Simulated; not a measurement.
## Bands by layer and vacuum level of bilayer T-TiBr2

How far below the vacuum do the levels of bilayer T-TiBr2 lie, and where along the normal do they sit?

Main program and level: unnamed code; DFT, r2SCAN, plane-wave PAW, default files, scalar-relativistic, in the first sound run; inputs show where later runs differ.

The database entry behind the starting cell has ideal inner coordinates that were not refined, so it need not match the best structure at ambient conditions.

## (1) Set-up

Symmetry: P-3m1, No. 164, trigonal system. The conventional cell has a = 3.629 Å, b = 3.629 Å, c = 6.492 Å, α = 90.00°, β = 90.00°, γ = 120.00°. Br has 3 Ti at 2.65 Å nearest. Nearest to Ti lie 6 Br at 2.65 Å. Farther neighbours and most contacts between anions are not listed.

## (2) The crystal that the slab is cut from

The crystal itself, as given and without relaxation, is the reference for what the surface changes.

Input file input.yaml:

```yaml
crystal:
  lattice:
    - [3.629, 0.0, 0.0]
    - [-1.8145, 3.1428061903, 0.0]
    - [0.0, 0.0, 6.492]
  atoms:
    - { symbol: Br, position: [0.6666666667, 0.3333333333, 0.75] }
    - { symbol: Br, position: [0.3333333333, 0.6666666667, 0.25] }
    - { symbol: Ti, position: [0.0, 0.0, 0.0] }
kpoints:
  mp_grid: { grid: [12, 12, 4] }
scf:
  occupations: { method: fermi_dirac, width: 0.02 }
  n_extra_bands: 12
hamiltonian:
  xc: r2scan
  pseudopotentials: { kind: paw }
output:
  forces: true
  stress: true
  efg: { contact_densities: true }
  dos:
    projected: true
    de: 0.05
    e_range: [-30, 12]
    nscf_kmesh: { grid: [12, 12, 6] }
```

The run is started by

```bash
$ dft run input.yaml --threads 4 --pin off --max-ram 8192MiB --backend cpu --events-out ev --progress --plain --runs-dir out
```

Numbers of over 12 decimals in the logs are rounded to 6 here.

Output:

```text
scf.n_extra_bands = 12 over 13 filled bands (N_el = 26.0): the run solves 25 bands
Engine: dft, aarch64-unknown-linux-gnu
Pseudopotentials: kind: paw
Pseudopotential: Br, paw, valence charge 7, recommended cutoff 500 eV (meta_gga), Br.paw
Pseudopotential: Ti, paw, valence charge 12, recommended cutoff 500 eV (meta_gga), Ti.paw
Functional definition: r2SCAN
  parameter k0 = 0.174
  parameter k1 = 0.065
  parameter a1 = 4.9479
  exchange = r2scan_x(k0 = k0, k1 = k1, a1 = a1)
  correlation = r2scan_c
Crystal: 3 atoms, lattice volume = 74.043 Å³
Basis set: ecut = 500 eV, 1907 PW (Γ), exchange–correlation on 108×108×192 points (64 copies of the dense FFT grid, shifted against one another)
Bands: 25, of which v1, the nominal top of the filled ones, is band 13 counted from 1 (12 counted from 0)
Symmetry: 12 space group operations
Space group: P-3m1 (ITA 164), of the structure as read, at distance tolerance 4.2e-5 Å
k-points: 69 of 576
Non-local potential: Br, projectors of the file, l = 0: 2, l = 1: 2, l = 2: 2
Non-local potential: Ti, projectors of the file, l = 0: 3, l = 1: 2, l = 2: 3, l = 3: 1
PAW form: soft (Blöchl's): semilocal exchange-correlation on the pseudo side does not see the compensation charge
PAW frozen core: Br, regenerated for the run's functional (the file was generated under x = pbe(κ = 0.804, μ = 0.219515), c = pbe(β = 0.066725))
PAW frozen core: Ti, regenerated for the run's functional (the file was generated under x = pbe(κ = 0.804, μ = 0.219515), c = pbe(β = 0.066725))
PAW one-centre angular grid: Br, 302 points (default); XC on 160 Gauss nodes
PAW one-centre angular grid: Ti, 590 points (default); XC on 160 Gauss nodes
Initial density: superposition of atomic densities (neutral atoms: chi_scale 0, normalization atom), corrected by the library's trained network
Initial wavefunctions: pseudopotential atomic-orbital guess
Functional: x = r2scan, c = r2scan; τ floored in thin density (d = 2e-4 eV/Å³)
SCF iter   1: F=—  HF=-8093.558748 eV  |F-HF|=—  |Δ(HF+E_count)|=         —  Δρ=8.10e-3  dr2=7.70e-2  dr2_τ=2.12e-2  ethr=1.77e-3  ⟨swp⟩=6.6  Hψ=9416  notcnv=0  defer=59
preconditioner: auto → LDOS  [metal: Δε(μ)=0.009 eV  Ē_g=13.197 eV  σ=0.020 eV  W_gap=0.11  n_scr=22 (ndim 8)  ℏωp=18.3 eV  f_vac=0.028  D(μ)=3.63/eV (n_scr^D=36)  β→1.0]
SCF iter   2: F=—  HF=-8093.619034 eV  |F-HF|=—  |Δ(HF+E_count)|=   6.03e-2  Δρ=2.39e-3  dr2=5.70e-3  dr2_τ=7.88e-4  ethr=2.96e-4  ⟨swp⟩=3.0  Hψ=3542  notcnv=0  defer=387
SCF iter   3: F=—  HF=-8093.620245 eV  |F-HF|=—  |Δ(HF+E_count)|=   1.21e-3  Δρ=1.59e-3  dr2=1.65e-3  dr2_τ=6.24e-5  ethr=2.19e-5  ⟨swp⟩=2.0  Hψ=2598  notcnv=0  defer=387
SCF iter   4: F=—  HF=-8093.619902 eV  |F-HF|=—  |Δ(HF+E_count)|=   3.43e-4  Δρ=3.45e-4  dr2=9.35e-5  dr2_τ=5.19e-6  ethr=6.34e-6  ⟨swp⟩=2.0  Hψ=2595  notcnv=0  defer=387
SCF iter   5: F=—  HF=-8093.619942 eV  |F-HF|=—  |Δ(HF+E_count)|=   4.00e-5  Δρ=2.07e-4  dr2=3.48e-5  dr2_τ=1.05e-6  ethr=3.60e-7  ⟨swp⟩=2.1  Hψ=1876  notcnv=0  defer=387
SCF iter   6: F=—  HF=-8093.619936 eV  |F-HF|=—  |Δ(HF+E_count)|=   5.68e-6  Δρ=6.04e-5  dr2=2.57e-6  dr2_τ=4.76e-8  ethr=1.34e-7  ⟨swp⟩=2.1  Hψ=1744  notcnv=0  defer=387
SCF iter   7: F=—  HF=-8093.619937 eV  |F-HF|=—  |Δ(HF+E_count)|=   1.25e-7  Δρ=9.97e-6  dr2=1.01e-7  dr2_τ=4.77e-9  ethr=9.90e-9  ⟨swp⟩=2.0  Hψ=2184  notcnv=0  defer=387
SCF iter   8: F=-8093.619937 eV  HF=-8093.619937 eV  |F-HF|=2.16e-9  |Δ(HF+E_count)|=   5.70e-9  Δρ=2.50e-6  dr2=3.87e-9  dr2_τ=1.15e-10  ethr=3.85e-10  ⟨swp⟩=10.2  Hψ=7852  notcnv=0
SCF 1 converged in 8 iterations: F = -8093.619937 eV  dr2 = 3.87e-9
  greatest PAW one-centre occupation: 1.002 electrons in one spin orbital (limit 2), on the Ti atom at site 2 (counted from 0), in its partial waves of l = 1
NSCF: frozen V_eff on 100 k-points
SCF converged after 8 iterations
Free energy (F): -8093.619937 eV
Harris-Foulkes:  -8093.619937 eV  (|F-HF|=2.16e-9)
Internal energy: -8093.615572 eV  (E = F + TS)
E sigma→0 (E₀):  -8093.617754 eV
Entropy (-TS):   -0.004364 eV (-1.455 meV/atom)
Fermi energy:    8.054182 eV
--- Per-component energies (eV) ---
  E_band       = -262.016694
  E_kinetic    = 540.556224
  E_local      = -1877.597866  (includes V_loc(G=0)·N_el)
  E_nonlocal   = 150.548335
  E_hartree    = 734.150389
  E_xc         = -594.187797
  E_vxc        = -360.866349  (∫ρ·V_xc dr)
  E_paw        = -5598.443473  (= ΣΔE_a)
  E_vpaw       = -203.146615  (= ΣTr[D̂ρ^β])
  E_aug_tail   = 0.000097  (compensation charges beyond the density's cutoff)
  E_vtau       = 20.186874  (kinetic-family band-sum trace: ∫τ·v_τ [+ j·A + Jᵃ·Aᵃ] dr)
  E_ewald      = -1448.071637
  E_core_change = -0.569845  (= ΣΔE_core)
  E_smearing   = -0.004364  (= −TS)
  E_closure    = -0.000000  (closes the sum)
  Σ components = -8093.619937   (vs F -8093.619937, Δ=0.00e0)
--- Forces (eV/Å), atoms counted from 1 ---
  atom   1  Br     0.00000000    -0.00000000     0.22685551
  atom   2  Br     0.00000000     0.00000000    -0.22685551
  atom   3  Ti     0.00000000    -0.00000000     0.00000000
  max |Σ_I F_I| component: 1.16e-18 eV/Å
--- Stress (GPa, compression-positive) ---
       -2.317307      -0.000000       0.000000
        0.000000      -2.317307      -0.000000
        0.000000      -0.000000      -0.758919
  P = ⅓ Tr σ = -1.7978 GPa (-17.978 kbar)
--- PAW observables at the nuclei: V_zz in 10²¹ V/m², potentials from the cell's mean, atoms counted from 1 ---
  atom   1  Br V_zz =    +2.326492   η = 0.0000   by run symmetry: allowed
            electrostatic potential = -4907.902957 V   contact ρ = 292999.478130 e/Å³
  atom   2  Br V_zz =    +2.326492   η = 0.0000   by run symmetry: allowed
            electrostatic potential = -4907.902957 V   contact ρ = 292999.478130 e/Å³
  atom   3  Ti V_zz =    -0.946108   η = 0.0000   by run symmetry: allowed
            electrostatic potential = -2524.952451 V   contact ρ = 56712.459641 e/Å³
--- Band table (eV; the first three rows and the last of 69) ---
  k-point 0: bands = [... 9 lower, 3.9250, 4.4971, 4.4971, 7.8697, 7.9539, 7.9539, 9.5304, 9.5304, ... 8 higher]
  k-point 1: bands = [... 9 lower, 3.3853, 4.4507, 4.4507, 7.9492, 7.9492, 8.0082, 9.5866, 9.5866, ... 8 higher]
  k-point 2: bands = [... 9 lower, 3.4147, 4.4025, 4.4025, 7.9445, 7.9445, 8.0942, 9.6434, 9.6434, ... 8 higher]
  k-point 68: bands = [... 9 lower, 2.1636, 2.9106, 2.9106, 8.4121, 8.4121, 8.6163, 10.0656, 10.0656, ... 8 higher]
```

It took 6.9 s on 4 threads of Arm Neoverse V2, shared host; peak memory 0.6 GiB; 24 s of CPU time.

This run has no spin polarisation, although Ti can carry a moment.

Numbers from this step:

```yaml
free_energy: -8093.6199 eV
energy_at_zero_smearing: -8093.6178 eV
smearing_term_ts: 0.004364 eV
fermi_energy: 8.054 eV
symmetry_operations: 12
pressure: -1.798 GPa
zero_of_energy: Fermi level
share_of_occupied_states_in_no_projected_shell: 0.0086 of the occupied states in the window
dos_at_the_fermi_level: 2.949 states/eV/cell
```

Simulated valence spectra by photon energy, shown to 13 eV, since a deeper line would dwarf them at some energies; the 100 % can be that line's tail at the edge; this run's widths, added to any smearing of the DOS itself: Gaussian 0.6 eV, Lorentzian 0.1 eV. Intensity against binding energy, zero at the Fermi level; values in % of the maximum within 13 eV:

```csv
binding energy (eV),21.2 eV,150 eV,1486.7 eV,8047.8 eV
-1.0,0.412,1.17,0.165,0.137
-0.5,2.27,7.40,0.584,0.340
0.0,19.7,66.4,4.47,2.20
0.5,27.2,91.4,6.25,3.16
1.0,8.67,28.8,2.10,1.15
1.5,1.04,2.84,0.439,0.362
2.0,0.564,0.975,0.410,0.399
2.5,0.640,0.751,0.569,0.571
3.0,1.14,0.935,1.12,1.13
3.5,6.00,3.56,6.23,6.21
4.0,22.7,13.6,23.6,23.5
4.5,63.2,42.9,64.3,64.1
5.0,99.6,74.3,99.6,99.6
5.5,76.7,56.1,77.2,77.5
6.0,44.6,30.9,45.8,46.4
6.5,54.3,35.4,57.8,60.2
7.0,44.9,30.1,48.3,51.1
7.5,11.5,8.20,12.3,13.0
8.0,1.48,1.07,1.58,1.67
8.5,0.605,0.449,0.649,0.705
9.0,0.383,0.296,0.418,0.469
9.5,0.271,0.219,0.304,0.357
10.0,0.205,0.173,0.239,0.295
10.5,0.161,0.145,0.198,0.261
11.0,0.130,0.126,0.172,0.243
11.5,-,0.113,0.156,0.239
12.0,-,0.106,0.148,0.245
12.5,-,0.103,0.146,0.264
```

Recipe: projected DOS times atomic cross section and asymmetry factor (linear light, 54.7° from the polarisation), occupied states only, Fermi edge at 77 K, a Lorentzian width of 0.1 eV growing by 0 eV per eV of binding energy, and a resolution of 0.6 eV. Curves are cut 10 eV under the photon energy, above any shell that the free atom's threshold puts out of reach, or at the lower edge of the window: 11.2 eV at 21.2 eV, 19.8 eV at 150 eV, 19.8 eV at 1486.7 eV and 19.8 eV at 8047.8 eV. Matrix elements of the solid and inelastic losses aren't modelled, nor non-dipole terms, which matter above 3 keV.

Share of each shell in the spectrum's area (%), by photon energy:

```csv
shell,21.2 eV,150 eV,1486.7 eV,8047.8 eV
Br 4s,0.0,18.4,32.6,57.5
Br 4p,82.5,29.3,64.6,41.4
Ti 3d,17.4,51.5,1.9,0.1
```

Cross sections used, in Mb an electron:

```csv
shell,21.2 eV,150 eV,1486.7 eV,8047.8 eV
Br 4s,-,0.046,0.0013,3.9e-5
Br 4p,3.2,0.026,8.7e-4,9.9e-6
Ti 3d,2.5,0.16,9.2e-5,7.8e-8
```

At the Fermi level the DOS is 2.95 states/eV a cell, and on the broadened curves Ti 3d holds 91 % of the total there.

## (3) Relaxation

System of this step: TiBr2. The cell holds 6 atoms: 4 Br and 2 Ti. Its edges and angles: a = 3.629 Å, b = 3.629 Å, c = 24.738 Å, α = 90.0°, β = 90.0°, γ = 120.0°. It derives from TiBr2. How the cell was made: sheets cut from a layered crystal; 2 sheets. Regions: L1, 1 atom (1 Br); L2, 1 atom (1 Ti); L3, 1 atom (1 Br); rest, 3 atoms (2 Br and 1 Ti). Vacuum lies along c.

The cut or typed positions aren't at rest, and spectra shift with geometry, so the relaxation comes first. A dispersion term is on, which sets the spacing of the sheets.

Input file input.yaml:

```yaml
crystal:
  lattice:
    - [3.629, 0.0, 0.0]
    - [-1.8145, 3.14280619, 0.0]
    - [0.0, 0.0, 24.738]
  atoms:
    - { symbol: Br, position: [0.333333333, 0.666666667, 0.696822702] }
    - { symbol: Ti, position: [0.0, 0.0, 0.631215135], spin: -0.6 }
    - { symbol: Br, position: [0.666666667, 0.333333333, 0.565607567] }
    - { symbol: Br, position: [0.333333333, 0.666666667, 0.434392433] }
    - { symbol: Ti, position: [0.0, 0.0, 0.368784865], spin: 0.6 }
    - { symbol: Br, position: [0.666666667, 0.333333333, 0.303177298] }
magnetization:
  spin_polarized: true
kpoints:
  mp_grid: { grid: [6, 6, 1] }
scf:
  occupations: { method: fermi_dirac, width: 0.02 }
  n_extra_bands: 8
hamiltonian:
  xc: r2scan
  pseudopotentials: { kind: paw }
  dispersion: d3bj
output:
  forces: true
  write_potential: true
  volumetric_format: []
relax:
  f_tol: 0.03
  max_steps: 45
```

Output:

```text
Warning: the engine holds no damping parameters fitted to this dispersion correction and functional, so the run takes those fitted to r2scan beside the three-body term, which d3bj leaves out (hamiltonian.dispersion, under Limitations)
[...]
Crystal: 6 atoms, lattice volume = 282.143 Å³
Basis set: ecut = 500 eV, 7291 PW (Γ), exchange–correlation on 108×108×768 points (64 copies of the dense FFT grid, shifted against one another)
Bands: 34, of which v1, the nominal top of the filled ones, is band 26 counted from 1 (25 counted from 0)
Symmetry: 6 space group operations
[...]
k-points: 7 of 36 (time reversal used)
[...]
Starting moments: Σ|m| = 1.2 μB on 2 of 6 sites
Starting magnetic order: antiferromagnet; an inversion exchanges its spin sublattices: spin-degenerate at every k-point
[...]
iter 1 solved again at ethr=1.80e-3 eV; its pass at ethr=3.10e-3 eV (dr2=9.38e-1 eV) is discarded
SCF iter   1: F=—  HF=-16187.795120 eV  |F-HF|=—  |Δ(HF+E_count)|=         —  Δρ=9.96e-3 (↑9.96e-3 ↓9.96e-3)  dr2=1.13e0  dr2_τ=1.45e-2  dr2_m=1.67e-2  M=-0.000 μB ∫|m|=1.242 μB  β_m=0.30  ethr=1.80e-3  ⟨swp⟩=2.9  Hψ=3304  notcnv=0
[...]
spin=Collinear: Resta preconditioning applied to the charge; magnetization (m = ρ↑ − ρ↓) channel mixes plain (no charge-response kernel on spin).
SCF iter   2: F=—  HF=-16187.738311 eV  |F-HF|=—  |Δ(HF+E_count)|=   5.68e-2  Δρ=7.01e-3 (↑7.01e-3 ↓7.01e-3)  dr2=5.40e-1  dr2_τ=4.07e-3  dr2_m=1.86e-2  M=0.000 μB ∫|m|=1.375 μB  β_m=0.30  ethr=1.80e-3  ⟨swp⟩=3.0  Hψ=858  notcnv=0  κ⁻¹=1.0e0(r=1)
[...]
SCF iter  15: F=-16188.831813 eV  HF=-16188.831819 eV  |F-HF|=5.41e-6  |Δ(HF+E_count)|=   4.72e-7  Δρ=1.49e-5 (↑1.05e-5 ↓1.49e-5)  dr2=5.93e-6  dr2_τ=2.30e-8  dr2_m=2.07e-7  M=0.001 μB ∫|m|=4.100 μB  ethr=1.83e-8  ⟨swp⟩=9.1  Hψ=3466  notcnv=0
SCF 1 converged in 15 iterations: F = -16188.831813 eV  dr2 = 5.93e-6
[...]
relax step   1: F+E_penalty+E_count = -16188.83181322 eV  Δ(F+E_penalty+E_count) = +0.000e0 eV  max|allowed force component| = 6.732e-2 eV/Å  Δτ_max = 0.0000 Å  (15 SCF iters, dr2 threshold 2.25e-5 eV, accepted)
[...]
Starting moments: Σ|m| = 1.2 μB on 2 of 6 sites; this step starts from the density that it was given
[...]
SCF iter  11: F=-16188.832239 eV  HF=-16188.832239 eV  |F-HF|=8.16e-8  |Δ(HF+E_count)|=   1.20e-8  Δρ=2.13e-6 (↑1.42e-6 ↓2.13e-6)  dr2=9.52e-8  dr2_τ=3.53e-10  dr2_m=2.69e-9  M=0.000 μB ∫|m|=4.100 μB  ethr=8.78e-11  ⟨swp⟩=7.8  Hψ=2945  notcnv=0
SCF 2 converged in 11 iterations: F = -16188.832239 eV  dr2 = 9.52e-8
[...]
relax step   2: F+E_penalty+E_count = -16188.83223879 eV  Δ(F+E_penalty+E_count) = -4.256e-4 eV  max|allowed force component| = 5.053e-2 eV/Å  Δτ_max = 0.0362 Å  (11 SCF iters, accepted)
SCF iter   1: F=—  HF=-16188.831777 eV  |F-HF|=—  |Δ(HF+E_count)|=         —  Δρ=9.03e-5 (↑9.03e-5 ↓8.99e-5)  dr2=1.66e-4  dr2_τ=3.00e-4  dr2_m=3.06e-6  M=0.000 μB ∫|m|=4.100 μB  β_m=0.30  ethr=2.19e-6  ⟨swp⟩=3.4  Hψ=1236  notcnv=0  defer=32
[...]
SCF iter   8: F=-16188.832743 eV  HF=-16188.832743 eV  |F-HF|=4.34e-8  |Δ(HF+E_count)|=   4.53e-8  Δρ=2.20e-6 (↑2.20e-6 ↓2.00e-6)  dr2=7.00e-8  dr2_τ=3.78e-10  dr2_m=1.70e-9  M=-0.000 μB ∫|m|=4.100 μB  ethr=6.82e-11  ⟨swp⟩=7.1  Hψ=3119  notcnv=0
SCF 3 converged in 8 iterations: F = -16188.832743 eV  dr2 = 7.00e-8
relax step   3: F+E_penalty+E_count = -16188.83274291 eV  Δ(F+E_penalty+E_count) = -5.041e-4 eV  max|allowed force component| = 5.776e-3 eV/Å  Δτ_max = 0.0073 Å  (8 SCF iters, accepted)
NSCF: frozen V_eff on 7 k-points
the band table was solved once a step of the walk had ended and its energy, with any forces and stress, was formed, with the checks that follow a solve (2726 applications of the Hamiltonian). They found nothing against the state; the energy, forces and stress were not computed again (output.eigenvalues in the input reference)
[...]
SCF iter   2: F=-16188.832743 eV  HF=-16188.832743 eV  |F-HF|=1.76e-8  |Δ(HF+E_count)|=   1.12e-8  Δρ=1.74e-6 (↑1.52e-6 ↓1.74e-6)  dr2=3.40e-8  dr2_τ=2.16e-10  dr2_m=1.07e-9  M=0.000 μB ∫|m|=4.100 μB  ethr=2.23e-11  ⟨swp⟩=7.2  Hψ=2822  notcnv=0
SCF 4 converged in 2 iterations: F = -16188.832743 eV  dr2 = 3.40e-8
[...]
WARN: The output density's exchange-correlation potential varies sharply where the density is thin. Do not read a vacuum level from v_tot or v_xc, or from such a field of the output density. On a cell that repeats whose density bears no net charge and no dipole along the vacuum's axis use v_es (v_loc + v_h of the components); under efield.dipole_correction with no amplitude use v_es + v_field, which holds any externa [...]
SCF converged after 2 iterations
Stability not checked: this state was not tested for a lower state beside it, because the mixer in use, unlike msr1, does not test its closes by its own steps (another_mixer; see scf.mixing.algorithm and scf.lower_state_search)
Magnetization: 0.0000 μB (26.0000 up, 26.0000 down)
Absolute magnetization: 4.0982 μB (∫|ρ↑−ρ↓|, with the PAW one-centre terms)
[...]
Per-site moments (μB) at R_I (Å): [(-0.012528, 1.095652), (-1.533200, 1.094579), (-0.012892, 1.094579), (0.012893, 1.094571), (1.533222, 1.094571), (0.012529, 1.095647)]
Free energy (F): -16188.832743 eV
[...]
Internal energy: -16188.823613 eV  (E = F + TS)
E sigma→0 (E₀):  -16188.828178 eV
Entropy (-TS):   -0.009130 eV (-1.522 meV/atom)
Fermi energy:    2.224634 eV
[...]
--- Forces (eV/Å), atoms counted from 1 ---
  atom   1  Br    -0.00000000     0.00000000     0.00174094
  atom   2  Ti     0.00000000     0.00000000     0.00001221
  atom   3  Br     0.00000000    -0.00000000    -0.00556050
  atom   4  Br    -0.00000000     0.00000000     0.00574670
  atom   5  Ti    -0.00000000    -0.00000000    -0.00005697
  atom   6  Br     0.00000000    -0.00000000    -0.00188193
  max |Σ_I F_I| component: 4.42e-7 eV/Å
--- Band table (eV; the first three rows and the last of 14) ---
  k-point 0 ↑: bands = [... 22 lower, -1.0771, -1.0771, 1.4436, 1.4436, 1.8385, 3.5735, 4.0760, 4.0760, ... 4 higher]
  k-point 1 ↑: bands = [... 22 lower, -1.4963, -1.3743, 1.3477, 1.7568, 2.0970, 3.5615, 3.8535, 4.0960, ... 4 higher]
  k-point 2 ↑: bands = [... 22 lower, -1.9783, -1.8396, 0.9991, 2.2212, 2.5609, 3.0841, 4.2068, 4.2654, ... 4 higher]
  k-point 6 ↓: bands = [... 22 lower, -2.6922, -2.6922, 2.0428, 2.0464, 2.4288, 4.3487, 4.3537, 4.3952, ... 4 higher]
--- Relaxed structure (3 steps of the walk, 3 accepted, 0 SCFs on fresh bases) ---
  F+E_penalty+E_count = -16188.83274291 eV   max|allowed force component| = 5.776e-3 eV/Å
  atoms:
    - { symbol: Br, position: [0.333333, 0.666667, 0.697992] }
    - { symbol: Ti, position: [5.937931230776082e-19, 0, 0.632000] }
    - { symbol: Br, position: [0.666667, 0.333333, 0.566179] }
    - { symbol: Br, position: [0.333333, 0.666667, 0.433820] }
    - { symbol: Ti, position: [-5.9369313266941815e-19, 0, 0.368000] }
    - { symbol: Br, position: [0.666667, 0.333333, 0.302009] }
```

Elapsed: 41 s, on 4 threads; peak memory 1.2 GiB; 2.7 min of CPU time.

Step by step:

```csv
step,energy less that of the first step (eV),largest force component (eV/Å)
1,0.0000,0.0673
2,-0.0004,0.0505
3,-0.0009,0.0058
```

The run keeps the 6 symmetry operations that it works with, so distortions that break them were not tested.

The atoms that moved most (Å):

```csv
atom,dx,dy,dz,length
Br1,0.000,0.000,0.029,0.029
Br6,0.000,0.000,-0.029,0.029
Ti2,0.000,0.000,0.019,0.019
Ti5,0.000,0.000,-0.019,0.019
Br4,0.000,0.000,-0.014,0.014
Br3,0.000,0.000,0.014,0.014
```

Final coordinates:

```cif
data_structure
_symmetry_space_group_name_H-M 'P 1'
_symmetry_Int_Tables_number 1
_cell_length_a 3.6290
_cell_length_b 3.6290
_cell_length_c 24.7380
_cell_angle_alpha 90.000
_cell_angle_beta 90.000
_cell_angle_gamma 120.000
_cell_volume 282.14
loop_
_atom_site_label
_atom_site_type_symbol
_atom_site_fract_x
_atom_site_fract_y
_atom_site_fract_z
_atom_site_occupancy
Br1 Br 0.33333 0.66667 0.69799 1
Ti2 Ti 0.00000 0.00000 0.63200 1
Br3 Br 0.66667 0.33333 0.56618 1
Br4 Br 0.33333 0.66667 0.43382 1
Ti5 Ti 0.00000 0.00000 0.36800 1
Br6 Br 0.66667 0.33333 0.30201 1
```

Numbers from this step:

| Item | Value |
| --- | --- |
| free energy | -16188.8327 eV |
| energy at zero smearing | -16188.8282 eV |
| smearing term TS | 0.009130 eV |
| Fermi energy | 2.225 eV |
| absolute magnetization | 4.098 μB |
| site moments | -0.01253, -1.533, -0.01289, 0.01289, 1.533, 0.01253 μB |
| symmetry operations | 6 |
| work function, upper face | 3.962 eV |
| work function, lower face | 3.962 eV |

First to last step the energy falls by 0.001 eV; the largest move, 0.029 Å, is that of Br1 and 1 other atom alike.

[end of part 1 of 3]

[Logs are printed without paths, hosts, clocks, repeated set-up lines and the standing remarks that a program may print on its own settings, such as how far it seeks lower states.]

[Hosts, paths, dates, database ids (printed as entryN), source tags and the programs' standing remarks are cut or masked in the printed files.]

[Maps of the electrostatic potential energy from the program leave out the sawtooth potential of an applied field or a dipole correction, so their vacuum need not be flat; work functions include it.]
